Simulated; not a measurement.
# Ti2Ga3: unfolded bands, part 2 of 2

How much of the parent's band structure survives the superstructure in Ti2Ga3?

DFT, r2SCAN, plane-wave PAW, default files, scalar-relativistic.

So far: Set-up; Effective bands.

**2. Effective bands (continued)**

Simulated valence spectra by photon energy, shown to 13 eV, since a deeper line would dwarf them at some energies; the 100 % can be that line's tail at the edge; this run's widths, added to any smearing of the DOS itself: Gaussian 0.2 eV, Lorentzian 0.1 eV plus 0.03 an eV of depth. The intensity by binding energy, zero at the Fermi level; values in % of the maximum within 13 eV:

```csv
binding energy (eV),21.2 eV,40.8 eV,100 eV,1486.7 eV,9251.7 eV
-1,1.34,1.29,1.76,3.23,1.01
0,44.4,45.1,45.3,29.1,11.9
1,79.6,75.9,76.2,65.5,29.6
2,68.9,54.8,55.4,90.9,45.2
3,29.0,19.0,20.1,63.9,42.5
4,19.0,12.1,13.6,59.8,50.0
5,12.5,9.37,11.5,63.9,70.2
6,10.5,8.52,11.3,72.0,85.0
7,9.37,6.75,10.0,81.4,95.6
8,6.36,4.15,7.60,67.9,75.6
9,4.67,3.01,7.19,66.1,70.5
10,2.52,1.96,7.20,55.3,50.9
11,0.919,1.39,8.72,45.4,25.5
12,-,1.32,13.5,50.7,5.43
```

Maxima picked by a test of local sharpness, so broad peaks and shoulders can be missing; peaks within 0.45 eV of a curve's cut are left out. Valence peaks, by row:

```csv
photon energy (eV),binding energy (eV),height (% of the maximum within 13 eV),main shell,its share (%)
21.2,6.45,10.51,Ti 3d,53.76
21.2,5.85,11.14,Ti 3d,58.32
21.2,1.6,81.48,Ti 3d,78.15
21.2,1.15,79.99,Ti 3d,83.47
21.2,0.7,100,Ti 3d,90.51
40.8,15.15,121.7,Ga 3d,98.58
40.8,5.85,8.921,Ti 3d,79.5
40.8,5,9.415,Ti 3d,82.34
40.8,1.6,71.5,Ti 3d,97.25
40.8,0.7,100,Ti 3d,98.84
100,15.15,1402,Ga 3d,99.87
100,6.4,11.46,Ti 3d,53.86
100,5.9,11.63,Ti 3d,60.08
100,5,11.57,Ti 3d,66.17
100,1.6,72.04,Ti 3d,95.3
100,0.7,100,Ti 3d,97.58
1487,15.15,5083,Ga 3d,99.88
1487,9.15,66.58,Ga 4s,59.59
1487,7.2,83.88,Ga 4s,68.23
1487,6.5,83.4,Ga 4s,71.13
1487,5.9,73.11,Ga 4s,69.82
1487,5.05,64.49,Ga 4s,62.8
1487,3.7,63.65,Ga 4p,44.76
1487,2.05,91.93,Ga 4p,60.06
1487,1.7,89.13,Ga 4p,54.19
1487,0.75,65.92,Ga 4p,38.2
9252,15.15,224.9,Ga 3d,97.31
9252,7.2,98.23,Ga 4s,91.29
9252,6.45,100,Ga 4s,93.2
9252,5.9,86.04,Ga 4s,92.96
9252,5.05,71.25,Ga 4s,89.06
9252,1.7,44.22,Ga 4s,52.62
```

Shapes are the site's partial DOS without matrix elements, which overweights lines from ligand s bands. Intensity against emission energy less the core level's binding energy, zero at the Fermi level; read off at these points; values in % of the unpolarised maximum:

```csv
emission energy less the core level's binding energy (eV),Ga K-beta valence,"Ga K-beta valence, E along x","Ga K-beta valence, E along y","Ga K-beta valence, E along z",Ga L3-N1,Ti L-alpha
-16.0,2.75,2.92,2.92,2.42,2.86,0.475
-15.0,3.55,3.78,3.78,3.08,4.42,1.21
-14.0,3.55,3.76,3.76,3.11,3.72,0.300
-13.0,4.14,4.42,4.42,3.59,5.03,0.183
-12.0,5.97,6.45,6.45,4.99,10.1,0.205
-11.0,10.1,11.1,11.1,8.10,29.0,0.339
-10.0,16.8,18.8,18.8,12.9,54.6,0.734
-9.0,24.4,28.2,28.2,16.7,73.3,1.69
-8.0,31.1,36.0,36.0,21.1,86.1,3.23
-7.0,36.1,40.5,40.5,27.4,99.5,5.87
-6.0,40.1,42.9,42.9,34.6,90.9,8.05
-5.0,49.4,48.8,48.8,50.5,69.0,9.29
-4.0,68.2,63.2,63.2,78.3,48.1,13.5
-3.0,90.4,79.2,79.2,113,36.1,25.1
-2.3,99.7,83.1,83.1,133,31.5,49.6
-2.2,100.0,82.8,82.8,134,30.9,54.1
-2.0,99.3,81.6,81.6,134,29.7,63.1
-1.0,76.5,64.9,64.9,98.9,22.0,95.3
0.0,42.1,37.2,37.2,50.5,11.0,54.5
1.0,19.4,17.2,17.2,23.2,3.79,3.82
```

The broadened DOS, unweighted empty DOS by E, zero at the Fermi level; read off at these points:

```csv
E (eV),"broadened DOS, unweighted empty DOS (states/eV/cell)"
-0.925,7.1e-5
-0.825,4.8e-4
-0.725,0.00262
-0.625,0.0119
-0.425,0.136
-0.325,0.346
-0.225,0.734
-0.125,1.31
-0.025,2.00
0.075,2.66
0.175,3.19
0.375,3.98
0.475,4.40
0.575,4.88
0.675,5.40
0.775,5.88
0.875,6.31
0.975,6.70
1.175,7.79
1.275,8.62
1.375,9.59
1.475,10.5
```

Recipe: projected DOS times atomic cross section and asymmetry factor (linear light, 0° from the polarisation), occupied states only, Fermi edge at 300 K, a Lorentzian width of 0.1 eV growing by 0.03 eV per eV of binding energy, and a resolution of 0.2 eV. Curves are cut 10 eV under the photon energy, above any shell that the free atom's threshold puts out of reach, or at the lower edge of the window: 11.2 eV at 21.2 eV, 16.9 eV at 40.8 eV, 16.9 eV at 100 eV, 16.9 eV at 1486.7 eV and 16.9 eV at 9251.7 eV. A star in tables and legends marks shells that hold the states left over by the projection (0.3 % of the filled ones), a stand-in for orbitals that the files don't project on. Matrix elements of the solid and inelastic losses aren't modelled, nor non-dipole terms, which matter above 3 keV.

How the area divides among the shells (%):

```csv
shell,21.2 eV,40.8 eV,100 eV,1486.7 eV,9251.7 eV
Ga 4s,0.3,2.3,0.9,5.8,60.8
Ga 4p,26.9,1.5,0.2,3.6,8.0
Ga 3d,0.0,33.6,85.4,89.0,25.8
Ti 4s,1.0,0.6,0.2,0.7,5.2
Ti 3d,71.6,62.0,13.3,0.9,0.2
```

Cross sections used, in Mb an electron:

```csv
shell,21.2 eV,40.8 eV,100 eV,1486.7 eV,9251.7 eV
Ga 4s,0.0091,0.067,0.038,5.8e-4,1.2e-5
Ga 4p,0.35,0.035,0.0097,2.1e-4,1.3e-6
Ga 3d,-,0.40,0.81,0.0015,1.2e-6
Ti 4s,0.081,0.061,0.022,2.3e-4,3.3e-6
Ti 3d,2.5,2.0,0.44,9.2e-5,4.2e-8
```

States with weight above 0.08 nearest the zero at Γ of the zone, within the window kept, -8.9 to 2.4 eV (levels that the program groups as degenerate share a row):

```csv
E (eV),"weight, total"
-1.49,0.17
-0.37,0.24
1.29,0.10
1.82,0.20
1.87,0.61
```

States with weight above 0.08 nearest the zero at X of the zone, within the window kept, -8.9 to 2.4 eV (levels that the program groups as degenerate share a row):

```csv
E (eV),"weight, total"
-3.55,0.44
-2.41,0.14
-1.43,0.67
-1.43,0.10
-1.18,0.09
-1.00,0.22
0.80,0.18
0.80,0.35
```

States with weight above 0.08 nearest the zero at U of the zone, within the window kept, -8.9 to 2.4 eV (levels that the program groups as degenerate share a row):

```csv
E (eV),"weight, total"
-5.10,0.19
-1.91,0.28
-1.81,0.38
-1.40,0.48
-1.07,0.11
-0.07,0.19
0.68,0.14
0.99,0.16
1.14,0.13
1.98,0.12
```

States with weight above 0.08 nearest the zero at K of the zone, within the window kept, -8.9 to 2.4 eV (levels that the program groups as degenerate share a row):

```csv
E (eV),"weight, total"
-1.72,0.43
-1.51,0.13
-1.28,0.08
-1.06,0.23
-1.00,0.14
-0.85,0.22
-0.61,0.12
1.67,0.10
1.81,0.14
1.83,0.10
```

At the Fermi level the DOS is 5.96 states/eV a cell, and on the broadened curves Ti 3d holds 76 % of the total there.

**3. What came out**

| Item | Value |
| --- | --- |
| least gap of the main run, on its meshes and path | under 0.05 eV or none |
| weight of the stored levels near the edges (6 eV each way at most) held by levels of under half a state | 93 %, in 20.0 levels a point |
| strongest listed peak within 13 eV of the zero, at 1486.7 eV | 2.0 eV binding, mostly Ga 4p |
| strongest listed peak within 13 eV of the zero, at 21.2 eV | 0.7 eV binding, mostly Ti 3d |
| Ti 3d centre of the filled part | -1.92 eV (3.0 states an atom) |

What this shows: In Ti2Ga3, 0 % of the unfolded weight of the stored levels near the edges (6 eV each way at most) lies in levels of weight 0.8 or more, which follow one band of the small cell, and 93 % in levels under 0.5; close or degenerate levels can share a band's weight without a visible splitting, and the cell has no clear gap on its mesh. At 21.2 eV the valence spectrum has its highest listed peaks within 10.8 eV at 0.7 eV (Ti 3d), 1.1 eV (Ti 3d) and 1.6 eV (Ti 3d). At 1486.7 eV the valence spectrum has its highest listed peaks within 13 eV at 1.7 eV (Ga 4p), 2.0 eV (Ga 4p), 5.9 eV (Ga 4s), 6.5 eV (Ga 4s) and 7.2 eV (Ga 4s), and the deeper Ga 3d line at 15.2 eV is higher still (without the spin–orbit splitting that a measurement shows). The shell named is the one with most of the intensity, cross sections included, not always the one with most states there. In the main run, from 1486.7 eV towards hard X-rays the Ga 4s share grows by 55 points, as its cross section falls more slowly with photon energy than those of the shells it gains on. Semilocal functionals put filled localised shells such as Ga 3d too near the top of the filled states. The small cell is a construct: the lattice that results if the sites told apart by the superstructure are taken as alike. No such crystal need exist. Point labels of the unfolded spectra are those of the small cell's ideal zone; band tables of other cells use their own zones, and a strained cell shifts the points a little. In an ordered cell, fractional weights come from the new period, which folds the small cell's bands onto each other and mixes them.

Run time: 50 s on 4 threads of AMD EPYC 9R14 (Zen 4), shared host (SCF, states at listed k-points, bands and DOS, r2SCAN, Ti2Ga3, 10 atoms, k-mesh 6×6×8, cutoff 500 eV, dense mesh 8×8×12).

[Logs are printed without paths, hosts, clocks, repeated set-up lines and the standing remarks that a program may print on its own settings, such as how far it seeks lower states.]

[Hosts, paths, dates, database ids (printed as entryN), source tags and the programs' standing remarks are cut or masked in the printed files.]

[Maps of the electrostatic potential energy from the program leave out the sawtooth potential of an applied field or a dipole correction, so their vacuum need not be flat; work functions include it.]
